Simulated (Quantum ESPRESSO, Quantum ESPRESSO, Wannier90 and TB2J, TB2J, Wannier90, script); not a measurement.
## TB2J couplings of CrN against self-consistent energies

How well do couplings taken about one state of CrN predict the energy of another order?

Main program and level: Quantum ESPRESSO, Wannier90 and TB2J; PBE, plane waves, collinear spins.

## Step 1: Starting point

It takes space group F-43m (No. 216, cubic). The conventional cell has a = 4.400 Å, b = 4.400 Å, c = 4.400 Å, α = 90.00°, β = 90.00°, γ = 90.00°. Nearest to Cr lie 4 N at 1.91 Å. Nearest to N lie 4 Cr at 1.91 Å. Farther neighbours and most contacts between anions are not listed.

Structure file:

```cif
data_structure
_symmetry_space_group_name_H-M 'P 1'
_symmetry_Int_Tables_number 1
_cell_length_a 3.1111
_cell_length_b 3.1111
_cell_length_c 3.1111
_cell_angle_alpha 60.000
_cell_angle_beta 60.000
_cell_angle_gamma 60.000
_cell_volume 21.29
loop_
_atom_site_label
_atom_site_type_symbol
_atom_site_fract_x
_atom_site_fract_y
_atom_site_fract_z
_atom_site_occupancy
Cr1 Cr 0.25000 0.25000 0.25000 1
N2 N 0.00000 0.00000 0.00000 1
```

The cell is taken from the Materials Project. The cell comes from a database of computed structures and need not be a phase that has been made.

## Step 2: The magnetic state

Isotropic couplings come from the two spin channels of a collinear state, so this run has no spin–orbit coupling. It also sets the energy scale for the windows.

Starting order: parallel moments.

The input, scf.in:

```
&control
  calculation = 'scf', prefix = 'w', outdir = './tmp', pseudo_dir = './pseudo'
/
&system
  ibrav = 0, nat = 2, ntyp = 2
  ecutwfc = 96
  occupations = 'smearing', smearing = 'fd', degauss = 0.003675
  nbnd = 17
  nspin = 2
  starting_magnetization(1) = 0.321
/
&electrons
  conv_thr = 1e-09, mixing_beta = 0.2, mixing_mode = 'plain', electron_maxstep = 100
/
CELL_PARAMETERS angstrom
 0.00000000 2.19985822 2.19985822
 2.19985822 0.00000000 2.19985822
 2.19985822 2.19985822 0.00000000
ATOMIC_SPECIES
 Cr 1.0 Cr.upf
 N 1.0 N.upf
ATOMIC_POSITIONS crystal
 Cr 0.25000000 0.25000000 0.25000000
 N 0.00000000 0.00000000 0.00000000
K_POINTS automatic
 8 8 8 0 0 0
```

Launch:

```bash
> OMP_NUM_THREADS=1 mpirun -n 4 pw.x -nk 4 -in scf.in > scf.out
```

Numbers of over 12 decimals in the logs are rounded to 6 here.

Log:

```text
[excerpt: banner, timings and solver notes left out]
Program PWSCF v.7.5 starts
     bravais-lattice index     =            0
     lattice parameter (alat)  =       5.8791  a.u.
     unit-cell volume          =     143.6847 (a.u.)^3
     number of atoms/cell      =            2
     number of atomic types    =            2
     number of electrons       =        19.00
     number of Kohn-Sham states=           17
     kinetic-energy cutoff     =      96.0000  Ry
     charge density cutoff     =     384.0000  Ry
     scf convergence threshold =      1.0E-09
     mixing beta               =       0.2000
     number of iterations used =            8  plain     mixing
     Exchange-correlation= PBE
                           (   1   4   3   4   0   0   0)
     celldm(1)=   5.879069  celldm(2)=   0.000000  celldm(3)=   0.000000
     celldm(4)=   0.000000  celldm(5)=   0.000000  celldm(6)=   0.000000
     crystal axes: (cart. coord. in units of alat)
               a(1) = (   0.000000   0.707107   0.707107 )
               a(2) = (   0.707107   0.000000   0.707107 )
               a(3) = (   0.707107   0.707107   0.000000 )
     reciprocal axes: (cart. coord. in units 2 pi/alat)
               b(1) = ( -0.707107  0.707107  0.707107 )
               b(2) = (  0.707107 -0.707107  0.707107 )
               b(3) = (  0.707107  0.707107 -0.707107 )
     PseudoPot. # 1 for Cr read from file:
     ./pseudo/Cr.upf
     Pseudo is Norm-conserving + core correction, Zval = 14.0
     Generated using ONCVPSP code by D. R. Hamann
     PseudoPot. # 2 for N  read from file:
     ./pseudo/N.upf
     Pseudo is Norm-conserving + core correction, Zval =  5.0
     Generated using ONCVPSP code by D. R. Hamann
     atomic species   valence    mass     pseudopotential
     Cr               14.00     1.00000     Cr( 1.00)
     N                 5.00     1.00000     N ( 1.00)
     Starting magnetic structure
     atomic species   magnetization
     Cr              0.321
     N               0.000
     24 Sym. Ops. (no inversion) found
   Cartesian axes
     site n.     atom                  positions (alat units)
         1        Cr     tau(   1) = (   0.3535534   0.3535534   0.3535534  )
         2        N      tau(   2) = (   0.0000000   0.0000000   0.0000000  )
     number of k points=    29  Fermi-Dirac smearing, width (Ry)=  0.0037
[... cut ...]
          k =-0.1768-0.5303 0.7071 (  2285 PWs)   bands (ev):
   -57.0241 -28.5027 -28.4251 -28.4080  -1.2009   7.5103   9.4098   9.7657
    13.2689  15.1249  15.9749  16.4190  17.5657  22.1291  25.7004  28.2859
    29.7900
          k =-0.0884-0.4419 0.6187 (  2277 PWs)   bands (ev):
   -57.0219 -28.5021 -28.4486 -28.4121  -1.0560   7.8514   9.2073   9.8839
    12.9059  14.7179  15.7309  16.5180  17.4248  23.2013  25.2938  27.9705
    29.2528
          k = 0.0000-0.3536 0.5303 (  2276 PWs)   bands (ev):
   -57.0228 -28.4940 -28.4544 -28.4035  -1.1149   8.0833   8.8667   9.7505
    13.2472  14.6208  15.9147  16.4657  17.6244  23.4656  24.6854  27.5655
    29.4773
          k =-0.7071 0.1768-0.0000 (  2284 PWs)   bands (ev):
   -57.0210 -28.5167 -28.4350 -28.4214  -0.9959   7.4908   9.7093  10.0551
    12.6382  14.8610  15.9865  16.0384  17.1046  22.8046  25.8465  28.6952
    29.4154
          k =-0.7071 0.3536 0.0000 (  2268 PWs)   bands (ev):
   -57.0210 -28.4940 -28.4579 -28.4219  -0.9995   7.9902   9.1580  10.0445
    12.5670  14.4343  16.0045  16.1722  17.5345  23.5057  25.8152  27.8291
    28.4397
     the Fermi energy is    13.8871 ev
!    total energy              =    -198.83176794 Ry
     estimated scf accuracy    <          6.6E-11 Ry
     smearing contrib. (-TS)   =      -0.00058525 Ry
     internal energy E=F+TS    =    -198.83118270 Ry
     The total energy is F=E-TS. E is the sum of the following terms:
     one-electron contribution =     -80.35244488 Ry
     hartree contribution      =      49.42000271 Ry
     xc contribution           =     -32.52581782 Ry
     ewald contribution        =    -135.37292271 Ry
     total magnetization       =     1.99 Bohr mag/cell
     absolute magnetization    =     2.22 Bohr mag/cell
     convergence has been achieved in  15 iterations
     XML data file, charge density, pseudopotentials, collected wavefunctions
     Called by init_run:
     Called by electrons:
     Called by c_bands:
     Called by *egterg:
     Called by h_psi:
                                        0.00s GPU  (     651 calls)
     General routines
     Parallel routines
=------------------------------------------------------------------------------=
   JOB DONE.
=------------------------------------------------------------------------------=
=------------------------------------------------------------------------------=
   JOB DONE.
=------------------------------------------------------------------------------=
```

Run time: 15 s. Hardware: 4 MPI ranks of Arm Neoverse V1, shared host; 59 s of CPU time.

Read from the output:

| Item | Value |
| --- | --- |
| Fermi energy | 13.89 eV |
| magnetization | 1.99 μB |
| absolute magnetization | 2.22 μB |

Spin moment in the sphere by atom:

```
atom  spin moment in the sphere (μB)
 Cr1                            1.67
  N2                           -0.10
```

The run ends ferromagnetic, in the typed pattern.

## Step 3: Non-self-consistent run

This interface needs every point of a uniform mesh, without symmetry, and many empty states for the outer window.

The input, nscf.in:

```
&control
  calculation = 'nscf', prefix = 'w', outdir = './tmp', pseudo_dir = './pseudo', verbosity = 'low'
/
&system
  ibrav = 0, nat = 2, ntyp = 2
  ecutwfc = 96
  occupations = 'smearing', smearing = 'fd', degauss = 0.003675
  nbnd = 21
  nspin = 2
  starting_magnetization(1) = 0.321
  nosym = .true., noinv = .true.
/
&electrons
  conv_thr = 1e-09, mixing_beta = 0.2, mixing_mode = 'plain', electron_maxstep = 100, diago_full_acc = .true.
/
CELL_PARAMETERS angstrom
 0.00000000 2.19985822 2.19985822
 2.19985822 0.00000000 2.19985822
 2.19985822 2.19985822 0.00000000
ATOMIC_SPECIES
 Cr 1.0 Cr.upf
 N 1.0 N.upf
ATOMIC_POSITIONS crystal
 Cr 0.25000000 0.25000000 0.25000000
 N 0.00000000 0.00000000 0.00000000
K_POINTS crystal
125
 0.0000000000 0.0000000000 0.0000000000 0.00800000
 0.0000000000 0.0000000000 0.2000000000 0.00800000
 0.0000000000 0.0000000000 0.4000000000 0.00800000
 ... (the rest of the uniform mesh)
```

Launch:

```bash
> OMP_NUM_THREADS=1 mpirun -n 4 pw.x -nk 4 -in nscf.in > nscf.out
```

Log:

```text
[excerpt: banner, timings and solver notes left out]
[banner, memory and clock lines left out]
     bravais-lattice index     =            0
     lattice parameter (alat)  =       5.8791  a.u.
     unit-cell volume          =     143.6847 (a.u.)^3
     number of atoms/cell      =            2
     number of atomic types    =            2
     number of electrons       =        19.00
     number of Kohn-Sham states=           21
     kinetic-energy cutoff     =      96.0000  Ry
     charge density cutoff     =     384.0000  Ry
[...]
new r_m :   0.2526 (alat units)  1.4851 (a.u.) for type    2
     The potential is recalculated from file :
     ./tmp/w.save/charge-density
     Starting wfcs are   14 randomized atomic wfcs +    7 random wfcs
     Band Structure Calculation
     End of band structure calculation
     Number of k-points >= 100: set verbosity='high' to print the bands.
     the Fermi energy is    13.9314 ev
     (compare with:    13.8871 eV, computed in scf)
     XML data file, pseudopotentials, collected wavefunctions
                                        0.00s GPU  (    2057 calls)
                                        0.00s GPU  (    2057 calls)
```

Elapsed: 32 s, on 4 MPI ranks.

## Step 4: The interface to Wannier90, spin up

Overlaps and projections are written for Wannier90; the same call with spin_component = 'down' serves the other channel.

The input, pw2wan.in:

```
&inputpp
  outdir = './tmp', prefix = 'w', seedname = 'w_up'
  write_mmn = .true., write_amn = .true., spin_component = 'up'
/
```

Launch:

```bash
> OMP_NUM_THREADS=1 mpirun -n 4 pw2wannier90.x -in pw2wan.in > pw2wannier90_up.out
```

Log:

```text
[excerpt: banner, timings and solver notes left out]
[banner, memory and clock lines left out]
     Reading nscf_save data
     ./tmp/w.save/
     IMPORTANT: XC functional enforced from input :
     Exchange-correlation= PBE
                           (   1   4   3   4   0   0   0)
     Any further DFT definition will be discarded
     Please, verify this is what you really want
     Reading collected, re-writing distributed wavefunctions
      Spin CASE ( up )
  Wannier mode is: standalone
  -----------------
  *** Reading nnkp
  -----------------
[...]
[... cut ...]
    0.000000    0.000000    0.000000  1  2  1    1.000000
    0.000000    0.000000    0.000000  1  3  1    1.000000
  Reading data about k-point neighbours
  All neighbours are found
  Opening pp-files
  *** Compute  A projections
  Number of local k points =      250
  AMN calculated
  ---------------
  *** Compute  M
  ---------------
  Number of local k points =      250
  MMN calculated
  *** Orbital terms are not computed
  *** SHC terms are not computed
  ----------------
  *** Write bands
  ----------------
  *** Plot info is not printed
  *** Parity info is not printed
  ------------
  *** Stop pp
  ------------
     Internal routines:
     Internal routines:
```

Wall time 11 s (4 MPI ranks); 43 s of CPU time.

## Step 5: Wannier90, spin up

The subspace is chosen for smoothness across the zone with the frozen states kept; with no localisation steps the functions are the projections of the trial orbitals on that subspace.

The input, w_up.win:

```
num_wann = 10
num_bands = 17
exclude_bands = 1-4
dis_win_max = 34.85
dis_froz_max = 16.89
dis_num_iter = 200
dis_conv_tol = 1e-7
dis_mix_ratio = 0.8
num_iter = 0
conv_tol = 1e-6
conv_window = 4
num_print_cycles = 50
guiding_centres = true
write_hr = true
write_xyz = true
begin projections
f=0.250000,0.250000,0.250000:s;d
f=0.000000,0.000000,0.000000:s;p
end projections
begin unit_cell_cart
ang
 0.00000000 2.19985822 2.19985822
 2.19985822 0.00000000 2.19985822
 2.19985822 2.19985822 0.00000000
end unit_cell_cart
begin atoms_frac
Cr 0.25000000 0.25000000 0.25000000
N 0.00000000 0.00000000 0.00000000
end atoms_frac
mp_grid = 5 5 5
begin kpoints
 0.0000000000 0.0000000000 0.0000000000
 0.0000000000 0.0000000000 0.2000000000
 0.0000000000 0.0000000000 0.4000000000
 ... (the rest of the uniform mesh)
end kpoints
```

Launch:

```bash
> OMP_NUM_THREADS=1 mpirun -n 4 wannier90.x w_up > wannier90_up.out
```

Log:

```text
[excerpt: banners, tables of k-points and intermediate centres left out]
                                    SYSTEM
                                    ------
                              Lattice Vectors (Ang)
                    a_1     0.000000   2.199858   2.199858
                    a_2     2.199858   0.000000   2.199858
                    a_3     2.199858   2.199858   0.000000
                   Unit Cell Volume:      21.29188  (Ang^3)
                        Reciprocal-Space Vectors (Ang^-1)
                    b_1    -1.428089   1.428089   1.428089
[...]
 All done: wannier90 exiting
```

This step gave:

```
gauge-invariant spread : 7.029 Å²
diagonal spread        : 0.02604 Å²
off-diagonal spread    : 2.290 Å²
total spread           : 9.345 Å²
```

Interpolated by postw90 (geninterp) along a path through the zone, the model misses the run's bands near the Fermi energy by 8.8 meV r.m.s. (27 meV at most).

## Step 6: Wannier90, spin down

w_dn.win is the same file as w_up.win; the overlaps are those of the other spin channel.

Launch:

```bash
> OMP_NUM_THREADS=1 mpirun -n 4 wannier90.x w_dn > wannier90_dn.out
```

Log:

```text
[excerpt: banners, tables of k-points and intermediate centres left out]
                                    SYSTEM
                                    ------
                              Lattice Vectors (Ang)
                    a_1     0.000000   2.199858   2.199858
                    a_2     2.199858   0.000000   2.199858
                    a_3     2.199858   2.199858   0.000000
                   Unit Cell Volume:      21.29188  (Ang^3)
                        Reciprocal-Space Vectors (Ang^-1)
                    b_1    -1.428089   1.428089   1.428089
[...]
 All done: wannier90 exiting
```

Read from the output:

```
gauge-invariant spread : 7.234 Å²
diagonal spread        : 0.03246 Å²
off-diagonal spread    : 2.425 Å²
total spread           : 9.691 Å²
```

Interpolated by postw90 (geninterp) along a path through the zone, the model misses the run's bands near the Fermi energy by 22 meV r.m.s. (94 meV at most).

## Step 7: Couplings by TB2J, mesh 9×9×9

TB2J builds Green's functions from the two spin models and rotates the on-site exchange splitting of each magnetic atom.

Launch:

```bash
> OMP_NUM_THREADS=1 wann2J.py --posfile POSCAR --efermi 13.8871 --kmesh 9 9 9 --elements Cr --prefix_up w_up --prefix_down w_dn --emin -17.8 --nz 60 --rcut 8 --np 1 --output_path TB2J_results > tb2j.out
```

Log:

```text
TB2J version 0.9.22
Copyright (C) 2018-2026  TB2J group.
This software is distributed with the 2-Clause BSD License, without any warranty. For more details, see the LICENSE file delivered with this software.
Reading atomic structure from file ./POSCAR.
Reading Wannier90 hamiltonian: spin up.
Reading Wannier90 hamiltonian: spin down.
Starting to calculate exchange.
Using CPU for calculation.
starting to prepare eigenvalues and eigenvectors for 729 k-points...
Finished preparing eigenvalues and eigenvectors.
starting to prepare eigenvalues and eigenvectors for 729 k-points...
Finished preparing eigenvalues and eigenvectors.
A gap is found at -17.012066, set emin to it.
Green's function Calculation started.
All calculation finished. The results are in TB2J_results directory.
```

The first shells (meV; mean, least and largest); the sums below use all pairs:

```
 pair  distance (Å)  pairs    mean   least  largest
Cr-Cr         3.111     12    5.98    5.95     6.00
Cr-Cr         4.400      6  -0.865  -0.865   -0.865
Cr-Cr         5.389     24   -1.03   -1.04    -1.01
Cr-Cr         6.222     12  0.0879  0.0871   0.0888
Cr-Cr         6.957     24   0.161   0.148    0.173
```

A run on the coarser mesh 5×5×5 gave 5.73 meV for the first shell, close to this value; farther shells can move more.

(Part 1 of 2 ends here.)

[Logs and program files are shortened in this print: banners, set-up blocks, solver, clock and traceback lines can be left out without a mark of their own.]

[Logs are printed without paths, hosts, clocks, repeated set-up lines and the standing remarks that a program may print on its own settings, such as how far it seeks lower states.]

[Hosts, paths, dates, database ids (printed as entryN), source tags and the programs' standing remarks are cut or masked in the printed files.]

[Where a cell is said to come from a database of computed structures, the database is the Materials Project.]

[Lattice constants of own cells that a recipe calls measured were typed without a cited source.]
